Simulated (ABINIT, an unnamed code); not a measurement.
# KBr (Fm-3m): elastic constants by linear response, part 2 of 3

Aim: elastic and dielectric response of KBr (Fm-3m).

ABINIT 10.8.3; DFT LDA, scalar-relativistic, plane waves, PseudoDojo norm-conserving pseudopotentials.

So far. Step 3 (Relaxation): The volume changes by -10.1 % in this run and stands -10.1 % from the first cell. The relaxed cell has a = 6.370 Å (conventional setting).

## (6) Zone-centre response

The derivative of the wavefunctions by k comes first, since the response to a field is built on it; then the field and the displacements that symmetry doesn't supply are solved at q = 0. Strain perturbations add the elastic tensor; with an inversion centre the piezoelectric one vanishes.

It reads the wavefunctions written in step 4.

File dfpt_gamma.abi:

```
ndtset 2

# common to the responses
getwfk_filepath "gso_WFK"
kptopt 2
nqpt 1
qpt 0.0 0.0 0.0
asr 0
chneut 0

# d/dk
rfelfd1 2
rfdir1 1 1 1
iscf1 -3
tolwfr1 1.0d-20

# displacements, field, strain
rfphon2 1
rfatpol2 1 2
rfdir2 1 1 1
rfelfd2 3
getddk2 1
rfstrs2 3
tolvrs2 1.0d-10
prtwf2 0

# basis, mesh and filling
ecut 40.0
ecutsm 3.0
ngkpt 6 6 6
nshiftk 1
shiftk 0.0 0.0 0.0
istwfk *1
occopt 1
nband 8
nstep 100
diemac 9.0
prtebands 0
prtgsr 0

# cell and atoms
acell 8.512382047 8.512382047 8.512382047
rprim 
    -0.7071067812 0.0 0.7071067812
    0.0 0.7071067812 0.7071067812
    -0.7071067812 0.7071067812 0.0
ntypat 2
znucl 19 35
natom 2
typat 1 2
xred 
    0.0 0.0 0.0
    0.5 0.5 0.5
pp_dirpath "./pseudo"
pseudos "K.upf, Br.upf"
```

Started as:

```console
> OMP_NUM_THREADS=1 mpirun -n 4 abinit dfpt_gamma.abi > dfpt_gamma.log
```

Numbers of over 12 decimals in the logs are rounded to 6 here.

dfpt_gamma.abo, the main output file:

```text
[banners, grids, parts of the stress and lines that vanish by symmetry left out]
- input  file    -> dfpt_gamma.abi
- output file    -> dfpt_gamma.abo
- root for input  files -> dfpt_gammai
[...]
DATASET    1 : space group Fm -3 m (#225); Bravais cF (face-center cubic)
[...]
nfft =      125000          nkpt =         112
[...]
DATASET    2 : space group Fm -3 m (#225); Bravais cF (face-center cubic)
[...]
nfft =      125000          nkpt =         112
[...]
== DATASET  1 ==================================================================
[...]
cutoff_energies: {ecut:  40.0, pawecutdg:  -1.0, }
[...]
- 35.00000   7.00000  180309                  znucl, zion, pspdat
[...]
Perturbation : derivative vs k along direction   1
[...]
-ETOT  1  -12.536073242684     -1.254E+01 3.837E-01 0.000E+00
 ETOT  2  -12.590573713767     -5.450E-02 6.436E-03 0.000E+00
 ETOT  3  -12.591151614533     -5.779E-04 3.870E-05 0.000E+00
 ETOT  4  -12.591159775495     -8.161E-06 1.216E-06 0.000E+00
 ETOT  5  -12.591159918480     -1.430E-07 4.879E-08 0.000E+00
[...]
At SCF step   14   max residual=  9.97E-21 < tolwfr=  1.00E-20 =>converged.
[...]
Perturbation : derivative vs k along direction   2
[...]
-ETOT  1  -12.536120496066     -1.254E+01 3.837E-01 0.000E+00
[...]
At SCF step   14   max residual=  9.97E-21 < tolwfr=  1.00E-20 =>converged.
[...]
Perturbation : derivative vs k along direction   3
[...]
-ETOT  1  -12.536073243026     -1.254E+01 3.837E-01 0.000E+00
[...]
At SCF step   14   max residual=  9.97E-21 < tolwfr=  1.00E-20 =>converged.
[...]
1        1       1.3504734871    0.0000000000
     1        2      -0.6752367435   -0.0000000000
     1        3      -0.6752367435   -0.0000000000
     2        1      -0.6752367435   -0.0000000000
     2        2       1.3504734871    0.0000000000
     2        3       0.6752367435    0.0000000000
     3        1      -0.6752367435   -0.0000000000
     3        2       0.6752367435    0.0000000000
     3        3       1.3504734871    0.0000000000
[...]
== DATASET  2 ==================================================================
[...]
cutoff_energies: {ecut:  40.0, pawecutdg:  -1.0, }
[...]
Perturbation : displacement of atom   1   along direction   1
[...]
-ETOT  1   5.452547     -2.370E+03 7.096E+00 5.692E+02
[...]
At SCF step   12       vres2   =  1.14E-11 < tolvrs=  1.00E-10 =>converged.
[...]
Perturbation : displacement of atom   2   along direction   1
[...]
-ETOT  1   1.677283     -6.256E+02 4.267E+00 1.272E+03
[...]
At SCF step   11       vres2   =  8.18E-12 < tolvrs=  1.00E-10 =>converged.
[...]
Perturbation : homogeneous electric field along direction   1
[...]
-ETOT  1  -41.390719411343     -4.139E+01 1.143E+00 4.028E+04
[...]
At SCF step   12       vres2   =  5.12E-12 < tolvrs=  1.00E-10 =>converged.
[...]
-ETOT  1   8.818726     -3.222E+01 8.109E+00 3.668E+04
[...]
At SCF step   12       vres2   =  1.22E-12 < tolvrs=  1.00E-10 =>converged.
[...]
-ETOT  1   8.818867     -3.222E+01 8.109E+00 3.668E+04
[...]
-ETOT  1   8.818600     -3.222E+01 8.109E+00 3.668E+04
[...]
-ETOT  1  0.546878     -1.726E+01 1.487E+00 1.496E+03
[...]
-ETOT  1  0.546887     -1.726E+01 1.487E+00 1.496E+03
[...]
At SCF step    9       vres2   =  8.98E-11 < tolvrs=  1.00E-10 =>converged.
[...]
-ETOT  1  0.546871     -1.726E+01 1.487E+00 1.496E+03
[...]
ETOT  8  7.51665228690477E-02 -2.131E-11 3.707E-12 4.778E-09
 ETOT  9  7.51665228679961E-02 -1.052E-12 1.261E-13 8.343E-11
 At SCF step    9       vres2   =  8.34E-11 < tolvrs=  1.00E-10 =>converged.
[...]
Dielectric tensor, in cartesian coordinates,
[...]
1    4   1    4         2.7656850543        -0.0000000000
   1    4   2    4         0.0000000000        -0.0000000000
   1    4   3    4         0.0000000000        -0.0000000000
   2    4   1    4         0.0000000000        -0.0000000000
   2    4   2    4         2.7656850543        -0.0000000000
   2    4   3    4        -0.0000000000        -0.0000000000
   3    4   1    4         0.0000000000        -0.0000000000
   3    4   2    4        -0.0000000000        -0.0000000000
   3    4   3    4         2.7656850543        -0.0000000000
  Effective charges, in cartesian coordinates,
[...]
1    1   1    4         1.1017751701         0.0000000000
   2    1   1    4         0.0000000000         0.0000000000
   3    1   1    4        -0.0000000000         0.0000000000
   1    2   1    4        -1.1042813486         0.0000000000
   2    2   1    4        -0.0000000000         0.0000000000
[...]
Effective charges, in cartesian coordinates,
[...]
Rigid-atom elastic tensor , in cartesian coordinates,
[...]
Rigid-atom proper piezoelectric tensor, in cartesian coordinates,
[...]
2    4   2    6         0.0000000000         0.0000000000
   2    4   3    6         0.0000000000         0.0000000000
   3    4   1    5         0.0000000000         0.0000000000
   3    4   2    5         0.0000000000         0.0000000000
   3    4   3    5         0.0000000000         0.0000000000
   3    4   1    6         0.0000000000         0.0000000000
   3    4   2    6         0.0000000000         0.0000000000
   3    4   3    6         0.0000000000         0.0000000000
  Phonon wavevector (reduced coordinates) :  0.00000  0.00000  0.00000
 Phonon energies in Hartree :
[...]
Phonon frequencies in cm-1    :
-  3.471334E-01  3.471335E-01  3.471339E-01  1.299870E+02  1.299870E+02
-  1.299870E+02
  Phonon at Gamma, with non-analyticity in the
[...]
Phonon energies in Hartree :
[...]
Phonon frequencies in cm-1    :
-  3.471334E-01  3.471335E-01  3.590220E-01  1.299870E+02  1.299870E+02
-  1.721761E+02
  Phonon at Gamma, with non-analyticity in the
[...]
Phonon energies in Hartree :
[...]
Phonon frequencies in cm-1    :
-  3.471334E-01  3.471339E-01  3.590216E-01  1.299870E+02  1.299870E+02
-  1.721761E+02
  Phonon at Gamma, with non-analyticity in the
[...]
Phonon energies in Hartree :
[...]
Phonon frequencies in cm-1    :
-  3.471335E-01  3.471339E-01  3.590215E-01  1.299870E+02  1.299870E+02
-  1.721761E+02
[...]
fcart2     0.0000000000E+00  0.0000000000E+00  0.0000000000E+00
           strten2     0.0000000000E+00  0.0000000000E+00  0.0000000000E+00
================================================================================
```

Numbers from this step:

| Property | Result |
| --- | --- |
| miss of the charge sum rule | 0.002506 e |
| largest acoustic frequency at the zone centre before the sum rule | 0.35 cm⁻¹ |
| highest optical zone-centre mode (no LO-TO term) | 130.0 cm⁻¹ |
| lowest optical zone-centre mode | 130.0 cm⁻¹ |
| mean high-frequency dielectric constant | 2.766 |
| largest Born charge in size (third of the trace) | 1.104 e |

Born charge (rows field, columns displacement), before the sum rule (e), principal values of the symmetric part by kind of site:

```csv
atom,atoms with these values,low,middle,high,mean
K1,1,1.10,1.10,1.10,1.10
Br2,1,-1.10,-1.10,-1.10,-1.10
```

In full for K1:

```
1.10 0.00 0.00
0.00 1.10 0.00
0.00 0.00 1.10
```

High-frequency dielectric tensor:

```
2.77 0.00 0.00
0.00 2.77 0.00
0.00 0.00 2.77
```

The acoustic modes at Γ come out as far as 0.3 cm⁻¹ from zero, where they should vanish, a small numerical error; the Born charges miss their sum rule by 0.0025 e, which is good.

## (7) Zone-centre analysis

anaddb reads the merged derivatives, imposes the acoustic sum rule and charge neutrality, and adds the LO-TO term along chosen directions. Relaxed-ion constants follow from the clamped ones, the internal strain and the force constants.

File anaddb.abi:

```
ddb_filepath "gamma_DDB"
output_file "anaddb.abo"
outdata_prefix "anaddb"
asr 1
chneut 1
enunit 2
eivec 1
nph1l 1
qph1l 0.0 0.0 0.0 1.0
dieflag 3
nph2l 3
qph2l 
    1.0 0.0 0.0 0.0
    0.0 0.0 1.0 0.0
    1.0 1.0 1.0 0.0
elaflag 3
instrflag 1
```

File mrgddb.in:

```
gamma_DDB
merged
2
dfpt_gammao_DS2_DDB
gso_DDB
```

Started as:

```console
> mrgddb < mrgddb.in > mrgddb.log
> OMP_NUM_THREADS=1 anaddb anaddb.abi > anaddb.log
```

anaddb.abo, the main output file:

```text
[banners, grids, parts of the stress and lines that vanish by symmetry left out]
-outvars_anaddb: echo values of input variables ----------------------

 Flags :
[...]
Dielectric Tensor and Effective Charges
[...]
Effective charge tensors after
[...]
Phonon wavevector (reduced coordinates) :  0.00000  0.00000  0.00000
 Phonon energies in Hartree :
[...]
Phonon energies in meV     :
-  0.000000E+00  0.000000E+00  0.000000E+00  1.611624E+01  1.611624E+01
-  1.611624E+01
 Phonon frequencies in cm-1    :
-  0.000000E+00  0.000000E+00  0.000000E+00  1.299862E+02  1.299862E+02
-  1.299862E+02
 Phonon frequencies in Thz     :
-  0.000000E+00  0.000000E+00  0.000000E+00  3.896889E+00  3.896889E+00
-  3.896889E+00
 Phonon energies in Kelvin  :
-  0.000000E+00  0.000000E+00  0.000000E+00  1.870212E+02  1.870212E+02
-  1.870212E+02
[...]
-  1  0.00000000E+00  0.00000000E+00  2.14705024E-03
-     0.00000000E+00  0.00000000E+00  0.00000000E+00
-  2  0.00000000E+00  0.00000000E+00  2.14705071E-03
-     0.00000000E+00  0.00000000E+00  0.00000000E+00
[...]
-  1  0.00000000E+00  2.14705024E-03  0.00000000E+00
-     0.00000000E+00  0.00000000E+00  0.00000000E+00
-  2  0.00000000E+00  2.14705071E-03  0.00000000E+00
-     0.00000000E+00  0.00000000E+00  0.00000000E+00
[...]
-  1  2.14705024E-03  0.00000000E+00  0.00000000E+00
-     0.00000000E+00  0.00000000E+00  0.00000000E+00
-  2  2.14705071E-03  0.00000000E+00  0.00000000E+00
-     0.00000000E+00  0.00000000E+00  0.00000000E+00
[...]
-  1  0.00000000E+00 -1.07572755E-07  3.06935856E-03
-     0.00000000E+00  0.00000000E+00  0.00000000E+00
-  2  0.00000000E+00  0.00000000E+00 -1.50188571E-03
-     0.00000000E+00  0.00000000E+00  0.00000000E+00
[...]
-  1  0.00000000E+00  3.06935856E-03  1.07572595E-07
-     0.00000000E+00  0.00000000E+00  0.00000000E+00
-  2  0.00000000E+00 -1.50188571E-03  0.00000000E+00
-     0.00000000E+00  0.00000000E+00  0.00000000E+00
[...]
-  1  3.06935856E-03  0.00000000E+00  0.00000000E+00
-     0.00000000E+00  0.00000000E+00  0.00000000E+00
-  2 -1.50188571E-03  0.00000000E+00  0.00000000E+00
-     0.00000000E+00  0.00000000E+00  0.00000000E+00
[...]
-     1          0.000000    -0.000000    -0.000000     0.000000
-     2         -0.000000    -0.000000     0.000000     0.000000
-     3         -0.000000     0.000000     0.000000     0.000000
-     4          0.000003    -0.000052     1.475579     1.475579
-     5          0.000044     1.475579     0.000052     1.475579
-     6          1.475579    -0.000044    -0.000003     1.475579
[...]
-   1     Real    0.0000E+00  0.0000E+00  0.0000E+00  0.0000E+00  0.0000E+00  0.0000E+00  0.0000E+00
[...]
-   2     Real    0.0000E+00  0.0000E+00  0.0000E+00  0.0000E+00  0.0000E+00  0.0000E+00  0.0000E+00
[...]
-   3     Real    0.0000E+00  0.0000E+00  0.0000E+00  0.0000E+00  0.0000E+00  0.0000E+00  0.0000E+00
[...]
-   4     Real    0.0000E+00  3.1229E-14  2.5424E-05  0.0000E+00  4.3943E-11 -8.9104E-10  2.5424E-05
[...]
-   5     Real    2.3110E-14  2.5424E-05  3.1228E-14  7.6652E-10  2.6865E-14  8.9104E-10  2.5424E-05
[...]
-   6     Real    2.5424E-05  2.3110E-14  0.0000E+00 -7.6652E-10 -4.3970E-11  0.0000E+00  2.5424E-05
[...]
Phonon at Gamma, with non-analyticity in the
[...]
Phonon energies in Hartree :
[...]
Phonon energies in meV     :
-  0.000000E+00  0.000000E+00  0.000000E+00  1.611624E+01  1.611624E+01
-  2.135062E+01
 Phonon frequencies in cm-1    :
-  0.000000E+00  0.000000E+00  0.000000E+00  1.299862E+02  1.299862E+02
-  1.722043E+02
 Phonon frequencies in Thz     :
-  0.000000E+00  0.000000E+00  0.000000E+00  3.896889E+00  3.896889E+00
-  5.162556E+00
 Phonon energies in Kelvin  :
-  0.000000E+00  0.000000E+00  0.000000E+00  1.870212E+02  1.870212E+02
-  2.477636E+02
[...]
-  1  0.00000000E+00  0.00000000E+00  2.14705024E-03
-     0.00000000E+00  0.00000000E+00  0.00000000E+00
-  2  0.00000000E+00  0.00000000E+00  2.14705071E-03
-     0.00000000E+00  0.00000000E+00  0.00000000E+00
[...]
Phonon at Gamma, with non-analyticity in the
[...]
Phonon energies in Hartree :
[...]
Phonon energies in meV     :
-  0.000000E+00  0.000000E+00  0.000000E+00  1.611624E+01  1.611624E+01
-  2.135062E+01
 Phonon frequencies in cm-1    :
-  0.000000E+00  0.000000E+00  0.000000E+00  1.299862E+02  1.299862E+02
-  1.722043E+02
 Phonon frequencies in Thz     :
-  0.000000E+00  0.000000E+00  0.000000E+00  3.896889E+00  3.896889E+00
-  5.162556E+00
 Phonon energies in Kelvin  :
-  0.000000E+00  0.000000E+00  0.000000E+00  1.870212E+02  1.870212E+02
-  2.477636E+02
[...]
Phonon at Gamma, with non-analyticity in the
[...]
Phonon energies in Hartree :
[...]
Phonon energies in meV     :
-  0.000000E+00  0.000000E+00  0.000000E+00  1.611624E+01  1.611624E+01
-  2.135062E+01
 Phonon frequencies in cm-1    :
-  0.000000E+00  0.000000E+00  0.000000E+00  1.299862E+02  1.299862E+02
-  1.722043E+02
 Phonon frequencies in Thz     :
-  0.000000E+00  0.000000E+00  0.000000E+00  3.896889E+00  3.896889E+00
-  5.162556E+00
 Phonon energies in Kelvin  :
-  0.000000E+00  0.000000E+00  0.000000E+00  1.870212E+02  1.870212E+02
-  2.477636E+02
[...]
-  1  2.32941921E-07 -2.14705019E-03 -5.96213872E-07
-     0.00000000E+00  0.00000000E+00  0.00000000E+00
-  2  2.33009540E-07 -2.14705060E-03 -5.96146434E-07
-     0.00000000E+00  0.00000000E+00  0.00000000E+00
[...]
-  1  2.14705027E-03  2.32989698E-07  0.00000000E+00
-     0.00000000E+00  0.00000000E+00  0.00000000E+00
-  2  2.14705067E-03  2.32922180E-07  0.00000000E+00
-     0.00000000E+00  0.00000000E+00  0.00000000E+00
[...]
-  1  3.38934128E-04  1.98095702E-03 -2.31989115E-03
-     0.00000000E+00  0.00000000E+00  0.00000000E+00
-  2 -1.65845831E-04 -9.69313612E-04  1.13515944E-03
-     0.00000000E+00  0.00000000E+00  0.00000000E+00
[...]
-  1  2.48309585E-03 -1.53507349E-03 -9.48022359E-04
-     0.00000000E+00  0.00000000E+00  0.00000000E+00
-  2 -1.21501808E-03  7.51135745E-04  4.63882339E-04
-     0.00000000E+00  0.00000000E+00  0.00000000E+00
[...]
Direction                     Dielectric constant
[...]
Elastic Tensor (clamped ion) (unit:10^2GP):
[...]
Elastic Tensor (relaxed ion) (unit:10^2GP):
[...]
-0.0000000  -0.0000000  -0.0000000   0.0000000  19.7222820  -0.0000000
   0.0000000   0.0000000   0.0000000  -0.0000000  -0.0000000  19.7222816
-
```

Read from the output:

```
mean static dielectric constant      : 4.854
highest mode moved by the LO-TO term : 172.2 cm⁻¹
```

No LO-TO term; unit eigenvectors of the mass-weighted matrix, from anaddb's displacements. Modes at Γ, with each element's share of the kinetic energy:

```csv
mode,frequency (cm⁻¹),symmetry,K %,Br %
1,0.0,acoustic,33,67
2,0.0,acoustic,33,67
3,0.0,acoustic,33,67
4,130.0,T1u,67,33
5,130.0,T1u,67,33
6,130.0,T1u,67,33
```

Displacements in mode 5 (130.0 cm⁻¹), the largest set to 1:
```
K1   0.00  1.00  0.00
Br2  0.00 -0.49  0.00
```

Trace of the oscillator strength, degenerate modes summed. Infrared lines, with heights relative to the strongest:

```csv
position (cm⁻¹),lines merged,"IR intensity, relative"
130,3,100
```

Static dielectric tensor (ions relaxed, fixed cell):

```
4.85 0.00 0.00
0.00 4.85 0.00
0.00 0.00 4.85
```

C, clamped ions (GPa):

```
50.30  5.27  5.27  0.00  0.00  0.00
 5.27 50.30  5.27  0.00  0.00  0.00
 5.27  5.27 50.30  0.00  0.00  0.00
 0.00  0.00  0.00  5.07  0.00  0.00
 0.00  0.00  0.00  0.00  5.07  0.00
 0.00  0.00  0.00  0.00  0.00  5.07
```

C, relaxed ions (GPa):

```
50.30  5.27  5.27  0.00  0.00  0.00
 5.27 50.30  5.27  0.00  0.00  0.00
 5.27  5.27 50.30  0.00  0.00  0.00
 0.00  0.00  0.00  5.07  0.00  0.00
 0.00  0.00  0.00  0.00  5.07  0.00
 0.00  0.00  0.00  0.00  0.00  5.07
```

The rule moves no optical mode by more than 0.1 cm⁻¹.

[end of part 2 of 3]

[Host names and launcher messages were left out of these logs when they were recorded.]

[Logs are printed without paths, hosts, clocks, repeated set-up lines and the standing remarks that a program may print on its own settings, such as how far it seeks lower states.]

[Hosts, paths, dates, database ids (printed as entryN), source tags and the programs' standing remarks are cut or masked in the printed files.]
